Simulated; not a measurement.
## GaN (F-43m): G0W0 on DFT+U starts

Aim: G0W0 for GaN (F-43m) as the U on Ga d of the start is raised.

Main program and level: unnamed code; G0W0 on a series of starts, plane waves, PAW.

**The experiments to reproduce.**

- Gap 3.23 eV: absorption onset (direct gap at Gamma) of unexcited film, from imaginary part of dielectric function; spectroscopic ellipsometry (steady-state reference of time-resolved measurement); 300 K; film on 3C-SiC/Si(001) (“Femtosecond pump-probe absorption edge spectroscopy of cubic GaN”, 2022, arxiv:2206.02223).

Most raw output is cut from this account.

**1. The structure**

Symmetry: F-43m, No. 216, cubic system. Conventional cell: a = 4.507 Å, b = 4.507 Å, c = 4.507 Å, α = 90.00°, β = 90.00°, γ = 90.00°. Ga has 4 N at 1.95 Å nearest. N has 4 Ga at 1.95 Å nearest. Farther neighbours and most contacts between anions are not listed.

The cell and positions are those that the Materials Project relaxed with its own functionals (PBE, PBE+U or r2SCAN), kept fixed. This is not the form that GaN usually takes at ambient conditions.

**2. Start PBE**

Now the one-shot GW correction: screening in the RPA, then the self-energy of the levels asked for. This step takes PAW set soft_1 files.

This step: G0W0 on PBE, plane waves, PAW; PAW set soft_1.

Contents of input.yaml:

```yaml
crystal:
  lattice:
    - [0.0, 2.2535006075, 2.2535006075]
    - [2.2535006075, 0.0, 2.2535006075]
    - [2.2535006075, 2.2535006075, 0.0]
  atoms:
    - { symbol: Ga, position: [0.0, 0.0, 0.0] }
    - { symbol: "N", position: [0.75, 0.75, 0.75] }
kpoints:
  mp_grid: { grid: [8, 8, 8] }
hamiltonian:
  xc: pbe
  pseudopotentials: { kind: paw, paw: { folder: soft_1 } }
scf:
  occupations: { method: fixed }
gw:
  n_empty_bands: 95
  ecut_chi: 150.0
  qp_bands: [v2, c2]
  qp_kpoints: band_edges
  screening: { model: contour_deformation }
```

On the command line:

```console
dft run input.yaml --threads 4 --pin off --max-ram 138240MiB --backend cuda --events-out ev --progress --plain --runs-dir out --devices 1 --max-vram 26GiB
```

Elapsed: 18 s, on 1 × NVIDIA H100 80GB HBM3 (shared by 3 runs) with 4 threads of AMD EPYC 7R13 (Zen 3), shared host; peak memory 1.1 GiB; 33 s of CPU time.

Numbers from this step:

* bands summed: 104
* RPA ε∞ on this mesh (eigenvalues): 5.951, 5.951, 5.951
* plane waves in the screening matrix: 113
* q-points in the mesh: 512
* G0W0 gap on the mesh: 2.842 eV
* k of the valence top: 0, 0, 0
* k of the conduction bottom: 0, 0, 0
* starting gap on the mesh: 1.718 eV
* Z at the valence top: 0.7691
* Z at the conduction bottom: 0.8046
* least direct G0W0 gap on the computed points: 2.842 eV

The gap on the mesh goes from 1.72 eV to 2.84 eV, a correction of +1.12 eV. Between the two edge states, bare exchange in place of the xc potential would open the gap by 7.67 eV, and correlation takes back 6.55 eV.

**3. Start PBE+U(Ga-d,2)**

A Hubbard term shifts the chosen shell in the start, and with it the screening and the orbitals.

This step: G0W0 on PBE+U, plane waves, PAW; PAW set soft_1.

input.yaml, as its differences from that of step 2:

```diff
@@ -12,2 +12,5 @@
   xc: pbe
+  hubbard:
+    projectors: ortho-atomic
+    sites: [{ species: Ga, l: d, u_eff: 2.0 }]
   pseudopotentials: { kind: paw, paw: { folder: soft_1 } }
```

It took 15 s on 1 × NVIDIA H100 80GB HBM3 (shared by 3 runs) with 4 threads; peak memory 1.1 GiB; 29 s of CPU time.

This step gave:

```
bands summed                                 : 104
RPA ε∞ on this mesh (eigenvalues)            : 5.915, 5.915, 5.915
plane waves in the screening matrix          : 113
q-points in the mesh                         : 512
G0W0 gap on the mesh                         : 2.848 eV
k of the valence top                         : 0, 0, 0
k of the conduction bottom                   : 0, 0, 0
starting gap on the mesh                     : 1.741 eV
Z at the valence top                         : 0.7693
Z at the conduction bottom                   : 0.8051
least direct G0W0 gap on the computed points : 2.848 eV
```

Against the run with 8×8×8 mesh, 95 empty bands, screening to 150 eV, PAW set soft_1 files on PBE, the gap moves by +0.006 eV, while the start moved by +0.02 eV.

**4. Start PBE+U(Ga-d,4)**

input.yaml, as its differences from that of step 3:

```diff
@@ -14,3 +14,3 @@
     projectors: ortho-atomic
-    sites: [{ species: Ga, l: d, u_eff: 2.0 }]
+    sites: [{ species: Ga, l: d, u_eff: 4.0 }]
   pseudopotentials: { kind: paw, paw: { folder: soft_1 } }
```

The job ended after 17 s (1 × NVIDIA H100 80GB HBM3 (shared by 3 runs) with 4 threads; peak memory 1.1 GiB; 31 s of CPU time).

Numbers from this step:

| Property | Result |
| --- | --- |
| bands summed | 104 |
| RPA ε∞ on this mesh (eigenvalues) | 5.884, 5.884, 5.884 |
| plane waves in the screening matrix | 113 |
| G0W0 gap on the mesh | 2.856 eV |
| k of the valence top | 0, 0, 0 |
| k of the conduction bottom | 0, 0, 0 |
| starting gap on the mesh | 1.760 eV |
| least direct G0W0 gap on the computed points | 2.856 eV |

Against the run with 8×8×8 mesh, 95 empty bands, screening to 150 eV, PAW set soft_1 files on PBE+U(Ga-d,2), the gap moves by +0.008 eV.

**5. Start PBE+U(Ga-d,8)**

input.yaml, as its differences from that of step 4:

```diff
@@ -14,3 +14,3 @@
     projectors: ortho-atomic
-    sites: [{ species: Ga, l: d, u_eff: 4.0 }]
+    sites: [{ species: Ga, l: d, u_eff: 8.0 }]
   pseudopotentials: { kind: paw, paw: { folder: soft_1 } }
```

Run time: 17 s. Hardware: 1 × NVIDIA H100 80GB HBM3 (shared by 3 runs) with 4 threads; peak memory 1.1 GiB.

This step gave:

| Item | Value |
| --- | --- |
| bands summed | 104 |
| RPA ε∞ on this mesh (eigenvalues) | 5.832, 5.832, 5.832 |
| plane waves in the screening matrix | 113 |
| G0W0 gap on the mesh | 2.874 eV |
| k of the valence top | 0, 0, 0 |
| k of the conduction bottom | 0, 0, 0 |
| starting gap on the mesh | 1.793 eV |
| least direct G0W0 gap on the computed points | 2.874 eV |

Against the run with 8×8×8 mesh, 95 empty bands, screening to 150 eV, PAW set soft_1 files on PBE+U(Ga-d,4), the gap moves by +0.019 eV, while the start moved by +0.03 eV.

**6. The series**

All with 8×8×8 mesh, 95 empty bands, screening to 150 eV, PAW set soft_1 files. Times are wall times on 1 × NVIDIA H100 80GB HBM3 (shared by 3 runs) with 4 threads of AMD EPYC 7R13 (Zen 3), shared host, good to a factor of about two.

```
U on Ga d (eV)  starting gap (eV)  G0W0 gap (eV)  shift (eV)  mean RPA ε∞  time
             0               1.72           2.84       +1.12         5.95  18 s
             2               1.74           2.85       +1.11         5.92  15 s
             4               1.76           2.86       +1.10         5.88  17 s
             8               1.79           2.87       +1.08         5.83  17 s
```

**7. Results**

- PBE: start 1.72 eV, G0W0 2.84 eV
- PBE+U(Ga-d,2): start 1.74 eV, G0W0 2.85 eV
- PBE+U(Ga-d,4): start 1.76 eV, G0W0 2.86 eV
- PBE+U(Ga-d,8): start 1.79 eV, G0W0 2.87 eV
- known limits: not at the basis limit; no spin-orbit coupling

What this shows: From 0 to 8 eV the starting gap changes by +0.07 eV and the G0W0 gap by +0.03 eV, while the mean ε∞ goes from 5.95 to 5.83. The correction stays positive over the whole series, so no start here reproduces itself. Against experiment, by G0W0@PBE: the direct gap of 2.84 eV lies −0.39 eV from the measured 3.23 eV (exciton, 300 K, on 3C-SiC/Si(001), 2022). An exciton line or allowed optical edge lies below the quasiparticle gap by the binding energy; a forbidden edge can push the onset above it. The fundamental gap at the top of the series is 2.87 eV. These are gaps on a coarse mesh. The calculation has static nuclei and no excitons; a measured gap holds zero-point and thermal motion, which mostly lowers it. Against the values above the computed gap that would widen the miss. Too strong a screening could explain it: the start's gap is only 1.72 eV, and one shot does not repair that. Bands and cutoff are finite, so the gap is not at the basis limit. The miss can reach some tenths of an eV and take either sign; the mesh is an error of its own. The many-body steps are scalar-relativistic: spin-orbit coupling is not in them.

[Paths, hosts, dates, memory and timing lines, banners, echoed tables and standing remarks are left out of the program output.]

[Logs are printed without paths, hosts, clocks, repeated set-up lines and the standing remarks that a program may print on its own settings, such as how far it seeks lower states.]

[Runs of the session that timed out or met a known fault of the program may be left out.]

[Cells called generated may have been cut or substituted from an entry of the Crystallography Open Database or the Materials Project.]

[Hosts, paths, dates, database ids (printed as entryN), source tags and the programs' standing remarks are cut or masked in the printed files.]
